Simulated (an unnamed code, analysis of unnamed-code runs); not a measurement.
# The self-interstitial Zn_i (4-fold void) in Al2ZnS4 (Fd-3m) at charge +1, part 2 of 2

Wanted: the geometry of Zn_i (4-fold void) at charge +1 in Al2ZnS4 (Fd-3m), and the states that it brings. We take a cell of 56 host atoms with 1 Zn put in.

unnamed code; plane-wave PAW DFT, PBEsol; relaxation and single points of a defect supercell at fixed charge in a uniform background.

So far: Starting point; Geometry, PBEsol.

### 3. Single point

Level of this step: plane-wave PAW DFT, PBEsol; single point of a charged defect supercell on the structure relaxed with PBEsol; PAW set soft_1 (unnamed code).

Defect states can disperse in a cell of this size, so the energy is taken again at a 2×2×2 shifted mesh, on the relaxed structure. This run also reports how far each state near the gap is spread, and the spin density at the nuclei.

The sampling is now a 2×2×2 shifted mesh.

Input file qp1_M1.point/input.yaml:

```yaml
crystal:
  checkpoint: "../qp1_M1.relax_smeared.run"
  host: checkpoint
total_charge: 1
basis:
  ecutwfc: 420
  xc_grid: 2
hamiltonian:
  xc: pbesol
  pseudopotentials: { kind: paw, paw: { folder: soft_1 }, xc_functional: pbe }
kpoints:
  mp_grid: { grid: [2, 2, 2], shift: [0.5, 0.5, 0.5] }
magnetization:
  spin_polarized: true
  initial_magnetization: 1
  spin_locking: { lock_magnetization: hard }
scf:
  occupations: { method: fermi_dirac, width: 0.01 }
  max_iter: 80
output:
  forces: true
  eigenvalues: true
  charged_corrections:
    epsilon: 6.54
    static_epsilon: 11.03
    defect_position: [0.413281, 0.125, 0.336719]
  eigenstates: { localisation: true }
  populations: true
  efg: {}
  band_densities: [{ bands: [v1, v1] }, { bands: [c1, c1] }]
  write_density: true
  write_potential: true
  volumetric_format: npy
  elf: true
checkpoint:
  read: "../qp1_M1.relax_smeared.run"
  write: "../qp1_M1.point.run"
  compress: false
  write_wavefunctions: false
  write_every: 100000
```

The run is started by

```bash
dft run input.yaml --threads 4 --pin off --max-ram 7536MiB --backend cpu --events-out ev --progress --plain --runs-dir out
```

Numbers of over 12 decimals in the logs are rounded to 6 here.

Log:

```text
[...]
Warning: the atoms were moved onto the symmetric positions of the space group found under crystal.symmetry.tolerance 1.0e-5 (fractional; [...]
Warning: checkpoint.read: the run can stay near the saved state's solution: 15 site(s) moved relative to the saved geometry (max |Δs| = 3.877e-6 fractional); [...]
crystal.checkpoint: the structure is that of <dir>, a `relax` run, at its step 6: its result, under pbesol at a charge of 1 e; 57 atoms read, 0 with a starting moment; crystal.structure_sha256 for this input is
[...]
Crystal: 57 atoms, lattice volume = 992.076 Å³
Basis set: ecut = 420 eV, 19381 PW (Γ), exchange–correlation on 144×144×144 points (8 copies of the dense FFT grid, shifted against one another)
Bands: 231, of which v1, the nominal top of the filled ones, is band 174 counted from 1 (173 counted from 0)
Symmetry: 2 space group operations
[...]
k-points: 3 of 8 (time reversal used)
[...]
Starting moments: Σ|m| = 1 μB on 57 of 57 sites; this step starts from the density that it was given
[...]
iter 1 solved again at ethr=2.90e-5 eV; its pass at ethr=3.10e-3 eV (dr2=1.01e-1 eV) is discarded
[...]
SCF iter   9: F=-66302.849715 eV  HF=-66302.849715 eV  |F-HF|=8.38e-9  |Δ(HF+E_count)|=   7.87e-8  Δρ=6.80e-7 (↑6.17e-7 ↓6.80e-7)  dr2=2.04e-8  dr2_m=9.96e-11  M=1.000 μB ∫|m|=1.036 μB  ethr=2.88e-11  ⟨swp⟩=19.3  Hψ=13322  notcnv=0
SCF 1 converged in 9 iterations: F = -66302.849715 eV  dr2 = 2.04e-8
[...]
SCF converged after 9 iterations
[...]
Magnetization: 1.0000 μB (174.0000 up, 173.0000 down)
Absolute magnetization: 1.0446 μB (∫|ρ↑−ρ↓|, with the PAW one-centre terms)
[...]
Per-site moments (μB) at R_I (Å): [(0.00303285, 0.981218), (0.00304123, 0.981215), (0.00128969, 0.981579), [... 54 left out ...]
Free energy (F): -66302.849715 eV
[...]
Internal energy: -66302.849715 eV  (E = F + TS)
E sigma→0 (E₀):  -66302.849715 eV
Fermi energy:    8.419317 (↑ 8.757756, ↓ 7.385983) eV
[...]
--- Forces (eV/Å), atoms counted from 1 ---
  atom   1  Al     0.00009326    -0.06232882    -0.06223703
  atom   2  Al     0.00015287     0.06224369     0.06230916
  [... 8 atoms left out ...]
  atom  11  Al    -0.06227353     0.00000000     0.06227353
  [... 5 atoms left out ...]
  atom  17  Zn     0.03750091    -0.03706353     0.03661261
  [... 5 atoms left out ...]
  atom  23  Zn    -0.03661261     0.03706353    -0.03750091
  [... 1 atom left out ...]
  atom  25  S      0.00796487    -0.00787312    -0.11512198
  [... 4 atoms left out ...]
  atom  30  S     -0.00785608    -0.11485549    -0.00780228
  [... 2 atoms left out ...]
  atom  33  S      0.00780228     0.11485549     0.00785608
  [... 3 atoms left out ...]
  atom  37  S     -0.00772937     0.00766285     0.11441080
  [... 9 atoms left out ...]
  atom  47  S      0.11512198     0.00787312    -0.00796487
  [... 5 atoms left out ...]
  atom  53  S     -0.11441080    -0.00766285     0.00772937
  [... 3 atoms left out ...]
  atom  57  Zn    -0.00158988     0.00000000     0.00158988
  max |Σ_I F_I| component: 7.77e-7 eV/Å
--- PAW observables at the nuclei: V_zz in 10²¹ V/m², potentials from the cell's mean, atoms counted from 1 ---
  [... 20 lines on atoms farther from the defect left out ...]
  atom  11  Al V_zz =    -0.415845   η = 0.4948   by run symmetry: allowed
            electrostatic potential = -1227.852294 V   contact ρ = 10084.219798 e/Å³   contact ρ_s (e/Å³): all electrons +0.160766, valence +0.162779
  [... 10 lines on atoms farther from the defect left out ...]
  atom  17  Zn V_zz =    -6.217390   η = 0.0066   by run symmetry: allowed
[...]
atom  23  Zn V_zz =    -6.217390   η = 0.0066   by run symmetry: allowed
[...]
atom  25  S  V_zz =    +5.198438   η = 0.4782   by run symmetry: allowed
[...]
atom  30  S  V_zz =    +5.194675   η = 0.4779   by run symmetry: allowed
[...]
atom  33  S  V_zz =    +5.194675   η = 0.4779   by run symmetry: allowed
[...]
atom  37  S  V_zz =    +5.190462   η = 0.4775   by run symmetry: allowed
[...]
atom  47  S  V_zz =    +5.198438   η = 0.4782   by run symmetry: allowed
[...]
atom  53  S  V_zz =    +5.190462   η = 0.4775   by run symmetry: allowed
[...]
atom  57  Zn V_zz =    -0.836861   η = 0.0004   by run symmetry: allowed
[...]
--- Charged-cell corrections in eV (Makov–Payne, q = +1.000 e, ε = 6.540 of the electrons, 11.030 with the ions) ---
[...]
E_corr1          = +0.313185  (monopole, q²α_M/2εL)
  F Makov-Payne    = n/a  (the rows are of the electrons' constant alone; dft place-levels tells what screens the charge)
[...]
--- Band table (eV; the first three rows and the last of 6) ---
[...]
[... further k-points left out ...]
--- Löwdin populations: 57 sites ---
  site symbol       q [e]    m [muB]
     0     Al      2.5595     0.0088
     1     Al      2.5595     0.0088
  [... 8 atoms left out ...]
    10     Al      2.5595     0.0088
  [... 5 atoms left out ...]
    16     Zn     10.7135     0.0105
  [... 5 atoms left out ...]
    22     Zn     10.7135     0.0105
  [... 1 atom left out ...]
    24      S      6.4880     0.0110
  [... 4 atoms left out ...]
    29      S      6.4877     0.0109
  [... 2 atoms left out ...]
    32      S      6.4877     0.0109
  [... 3 atoms left out ...]
    36      S      6.4873     0.0108
  [... 9 atoms left out ...]
    46      S      6.4880     0.0110
  [... 5 atoms left out ...]
    52      S      6.4873     0.0108
  [... 3 atoms left out ...]
    56     Zn     10.9791     0.3212
  spilling = 0.010262 (of n_electrons = 347.000000)
--- Band densities, each state counted as filled ---
  window                                       electrons  max residual (eV)  cut levels
  bands: [v1, v1]                    1.000000 + 1.000000             2.1e-4           0
  bands: [c1, c1]                    1.000000 + 1.000000             1.7e-4           2
```

The job ended after 2.1 min (4 threads of Arm Neoverse V1, shared host; peak memory 4.4 GiB).

Under PBEsol at a 2×2×2 shifted mesh the largest force component on this structure is 0.12 eV/Å, so it isn't at rest in these settings.

From eigenstates.tsv, first k-point; energies on the run's zero. The participation number counts the atoms that a state is spread over, of 57; bands count from 0.

```tsv
spin	band	energy (eV)	occupation	participation	largest share on	share
down	167	5.909	1.00	39.8	S30	0.04
down	168	6.176	1.00	37.3	S41	0.04
down	169	6.202	1.00	32.9	S32	0.07
down	170	6.205	1.00	35.2	S31	0.05
down	171	6.312	1.00	42.7	S26	0.03
down	172	6.341	1.00	42.7	S32	0.04
down	173	8.557	0.00	15.8	Zn57	0.21
down	174	9.120	0.00	43.3	Al11	0.05
down	175	9.398	0.00	41.8	Al2	0.04
down	176	9.681	0.00	37.8	Zn57	0.09
down	177	9.921	0.00	33.3	Zn17	0.08
up	168	6.167	1.00	36.9	S41	0.04
up	169	6.191	1.00	32.6	S32	0.07
up	170	6.194	1.00	35.1	S31	0.05
up	171	6.303	1.00	42.5	S26	0.03
up	172	6.330	1.00	42.5	S32	0.04
up	173	8.411	1.00	14.7	Zn57	0.22
up	174	9.105	0.00	42.6	Al11	0.05
up	175	9.386	0.00	41.8	Al2	0.04
up	176	9.611	0.00	36.7	Zn57	0.09
up	177	9.890	0.00	33.0	Zn17	0.08
up	178	9.964	0.00	49.1	Zn17	0.04
```

Under PBEsol at the first k-point of a 2×2×2 shifted mesh, the highest filled state is spin up, spread over 15 of 57 atoms, and the lowest empty one, 0.15 eV above it, is spin down, spread over 16 of 57 atoms.

Valence electrons by atom (Löwdin), nearest atoms first, with the excess over far atoms of the same element, which can also hold differences between inequivalent host sites (the log counts sites from 0):

```tsv
atom	distance from the centre (Å)	electrons	excess
Zn57	0.52	10.979	0.290
S47	2.21	6.488	0.062
S25	2.21	6.488	0.062
Zn17	2.50	10.713	0.024
Zn23	2.51	10.713	0.024
S33	2.61	6.488	0.062
S30	2.62	6.488	0.062
S37	2.96	6.487	0.061
```

The largest moments in the atoms' spheres: Zn57 0.15, Al7 0.04, Al5 0.04, Al6 0.04, S25 0.02, S47 0.02 μB.

Isotropic hyperfine couplings from the contact spin densities (Fermi contact term with core polarisation, no dipolar part), the largest:

```tsv
atom	isotope	distance from the centre (Å)	contact spin density (e/Å³)	A (MHz)
Zn57	67Zn	0.52	22.9	951.2
Al6	27Al	5.01	1.43	247.5
Al5	27Al	4.63	1.43	247.5
Al7	27Al	4.63	1.43	247.5
Al8	27Al	8.21	0.373	64.4
Al11	27Al	3.04	0.161	27.8
Al2	27Al	3.34	0.161	27.7
Al15	27Al	3.33	0.161	27.7
Al1	27Al	3.85	0.160	27.6
Al14	27Al	3.86	0.160	27.6
```

Spin density in the ac plane at fractional y = 0.125, through the centre, with atoms of Al and S and Zn within 0.45 Å of it.

Ten even steps from '0' (-0.24 × 1e-2 e/Å³) to '9' (3.17 × 1e-2 e/Å³), each cell a mean:
```
1000000124664210000011111111
1100110123333200100111111111
1110110011111100101211111111
1110110112222101110111111111
1110000124543101110011111111
0000000125653100000001111111
0000000014531000000000111111
0000000001210000000000011110
0000011111112110000000000000
0000011111123210000000111110
0001110000000000000000111100
0001100012221100111000000000
1101100258986310121001111122
4311101498569720241023321235
6421101593216930120246531246
4202301595127830010356531135
1002310379889620110123321122
0001110135664210110011111111
0000100000111000110000000000
0000000111000011110000011111
0000001124211111100000000110
0000000111010000000000011100
0000000001342000000000111110
0000000013553100000000111111
```
Columns run along a (10.0 Å), rows up along c (10.0 Å). Atoms in or near the plane, at fractional coordinates: Al at (0.38, 0.87), Al at (0.88, 0.37), Al at (0.12, 0.63), Al at (0.63, 0.12), S at (0.38, 0.12), S at (0.89, 0.61), S at (0.37, 0.63), S at (0.87, 0.13), S at (0.13, 0.86), S at (0.63, 0.37), S at (0.12, 0.38), S at (0.62, 0.88), Zn at (0.38, 0.37).

ELF in the ac plane at fractional y = 0.125, through the centre, with atoms of Al and S and Zn within 0.45 Å of it. It is the smooth field of the valence electrons, not physical close to the nuclei.

Ten even steps from '_' (0.00) to '@' (0.90), each cell a mean:
```
::==##%%%%##++::::++%%##==::==##@@@@@@%%++..__..::::....
==%%@@%%##@@@@##==......::++%%@@##++##@@##--__________..
**%%##::..%%@@@@##__..__::%%@@@@==__--%%%%==..________::
**%%##::..##@@%%**..____::##@@@@##--**@@##==..________..
==##@@%%%%%%##++----====----**%%%%%%@@%%++::......______
..++%%@@@@##==::--##%%%%++::..--******==::....--==--::..
::--**%%##==::--**%%@@@@%%++..__..::::....::==##%%%%##++
##==......::++##@@##++##@@##--__________..==##@@%%##@@@@
@@**....__::%%@@@@==__::%%%%++..________::**%%##::::##@@
@@++..____::##@@@@##--++%%%%==..________..**%%##::::##@@
++----====----++%%%%%%%%%%++::......______--%%@@@@%%%%%%
::--**@@%%++::..--++++++==::....--====::....++%%@@@@##==
--**@@@@@@%%==........::::::::==##%%%%##++::--**%%##++::
##%%##**##%%**::....____..::==##%%%%##@@%%**==......::++
@@@@==__::%%##--..________..==%%**....%%@@@@**__..__::##
@@@@##--++%%##--..______....==%%##::::##@@%%++..____::##
**%%%%%%@@%%++::::..........--##@@@@%%%%##==----====----
..==**##**==::..::::::::::....++%%@@@@##--::--##@@%%**::
..__..::::....::==**####**==::::++####==::==##@@@@@@%%++
--__________..==##%%####%%%%**==::::..::++%%@@##++##@@##
==..________::**@@##..::##@@@@**....__::%%@@@@==__--%%%%
==..________::**%%##::::##@@%%++..____::##@@@@##--**@@%%
::....________==%%@@%%%%%%##==----====--==**%%%%%%@@%%++
....--==--::....++%%@@@@##--..--##@@@@**::..--**##**==::
```
Columns run along a (10.0 Å), rows up along c (10.0 Å). Atoms in or near the plane, at fractional coordinates: Al at (0.38, 0.87), Al at (0.88, 0.37), Al at (0.12, 0.63), Al at (0.63, 0.12), S at (0.38, 0.12), S at (0.89, 0.61), S at (0.37, 0.63), S at (0.87, 0.13), S at (0.13, 0.86), S at (0.63, 0.37), S at (0.12, 0.38), S at (0.62, 0.88), Zn at (0.38, 0.37).

Electrostatic potential energy in the ac plane at fractional y = 0.125, through the centre, with atoms of Al and S and Zn within 0.45 Å of it. With pseudopotentials it is smooth inside the atoms' cores, unlike the true potential.

Ten even steps from '_' (-37 eV) to '@' (12 eV), each cell a mean:
```
@@@@%%%%%%@@@@@@%%######%%@@@@%%##**##%%@@@@@@@@@@@@@@@@
@@%%++::::++%%%%##++******%%%%**..__..++%%@@@@@@@@@@@@@@
@@##..__....**%%**##@@@@**##%%==__::__--%%@@@@@@@@@@@@@@
@@##::......**%%****%%%%**##%%++..__..++%%@@@@@@@@@@@@@@
@@%%++::::++%%%%%%********%%@@%%**++**%%@@@@@@@@@@@@@@@@
@@@@%%####%%@@@@@@%%##%%%%@@@@@@@@@@@@@@@@@@@@@@@@@@@@@@
@@%%##**##%%@@@@%%##**##%%@@@@@@@@@@@@@@@@@@@@%%%%%%@@@@
%%##**##****%%%%**::__..++%%@@@@@@@@@@@@@@@@%%++::::++%%
%%**##@@@@++##%%==__::__::%%@@@@@@@@@@@@@@@@##........**
%%****%%##++##%%**..____==%%@@@@@@@@@@@@@@@@##........**
%%##**++**##%%@@%%**==++##@@@@@@@@@@@@@@@@@@%%**::::++%%
@@@@%%%%%%%%@@@@@@%%%%%%@@@@@@@@@@@@@@@@@@@@@@%%%%%%%%@@
@@%%##**##%%@@@@@@%%####%%@@@@@@%%%%%%@@@@@@%%######%%@@
%%**::__..++%%@@##::__..==%%@@%%++::::++%%%%##++******%%
%%==__::__--##%%++______..##%%**........**%%**##@@@@**##
%%++..____==%%%%++______::##%%**........##%%****%%%%**##
@@%%**==++%%@@@@%%++----**%%@@%%++----++%%%%%%********%%
@@@@@@@@@@@@@@@@@@%%%%%%@@@@@@@@%%%%%%%%@@@@@@%%##%%%%@@
@@@@@@@@@@@@@@@@@@%%####%%@@@@%%%%####%%@@@@%%##**##%%@@
@@@@@@@@@@@@@@@@%%++::::++%%%%##********%%%%**..__..++@@
@@@@@@@@@@@@@@@@##........**%%****@@@@**##%%==__::__--%%
@@@@@@@@@@@@@@@@##........##%%****%%%%**##%%**..__..++%%
@@@@@@@@@@@@@@@@%%++----++%%@@%%**++++**%%@@%%**++**%%@@
@@@@@@@@@@@@@@@@@@%%%%%%%%@@@@@@%%##%%%%@@@@@@@@@@@@@@@@
```
Columns run along a (10.0 Å; values clipped at the 3rd and 97th percentile), rows up along c (10.0 Å). Atoms in or near the plane, at fractional coordinates: Al at (0.38, 0.87), Al at (0.88, 0.37), Al at (0.12, 0.63), Al at (0.63, 0.12), S at (0.38, 0.12), S at (0.89, 0.61), S at (0.37, 0.63), S at (0.87, 0.13), S at (0.13, 0.86), S at (0.63, 0.37), S at (0.12, 0.38), S at (0.62, 0.88), Zn at (0.38, 0.37).

From the caveats of place-levels on the PBEsol run of this state at a 2×2×2 shifted mesh, each cut to its opening words:

- charge +1 (1 μB): it parts from the run at its places by a charge that spreads by about 2.1 Å along one vector (1.7 Å or more is wide), by the spins about the atoms, where the [...]
- charge +1 (1 μB): its sublattices stand up to 0.0230 Å off the host's, which by the two runs' forces adds about +0.01 eV to its energy against the host's, and moves the band [...]
- charge +1 (1 μB): its displacements don't fall off away from the defect: farther atoms stand 0.054 Å off the host's places

### 4. Summary of results

```json
{
 "charge": "+1",
 "total moment": "1.00 μB, locked in the input",
 "energy gained in the first finished relaxation of this state as set up": "1.51 eV, from the start as set up",
 "largest displacement from the places given at the start": "0.53 Å",
 "neighbours of Zn57": "Zn 2.45, Zn 2.45, S 2.56, S 2.56, S 2.56, S 2.56, S 2.56, S 2.56 Å",
 "correction by place-levels, image charge and alignment (PBEsol)": "0.40 eV",
 "highest filled state at the first k-point": "spin up, spread over 15 of 57 atoms",
 "lowest empty state at the first k-point": "0.15 eV above it, spin down, spread over 16 of 57 atoms",
 "largest contact hyperfine coupling": "951 MHz (67Zn, Zn57)"
}
```

In words: At charge +1 the cell relaxes by 1.51 eV from its start (a figure that depends in part on that start) in its first finished relaxation; after the last one (PBEsol) atoms stand up to 0.53 Å from the places given at the start; at the first k-point the highest filled state is spread over 15 of 57 atoms and the lowest empty one lies 0.15 eV above it. place-levels (PBEsol) holds charge +1 at 1 μB, and puts (+2/+1) at 1.48 eV above the valence top, with a gap of 2.37 eV. The energy fell by 1.506 eV from the randomly displaced start; against the sites as typed, Zn57 ends farthest off, by 0.53 Å, once the mean shift is taken out. Against a neutral run at the same places, place-levels reads the difference in charge as wide (2.14 Å where it is widest against the cell, wide from 1.73 Å); the carrier so read can be that of either run. Keep in mind: PBEsol makes the gap too small and tends to spread out bound carriers; force components of up to 0.12 eV/Å remain in a run at the final settings.

[Logs are printed without paths, hosts, clocks, repeated set-up lines and the standing remarks that a program may print on its own settings, such as how far it seeks lower states.]

[Hosts, paths, dates, database ids (printed as entryN), source tags and the programs' standing remarks are cut or masked in the printed files.]

[A defect's name tells the site on which it was built; relaxed atoms can leave that site.]

[For some hosts the program warned that the k-mesh of the response run may be too coarse for force constants and the static dielectric constant; such warnings are not shown here.]
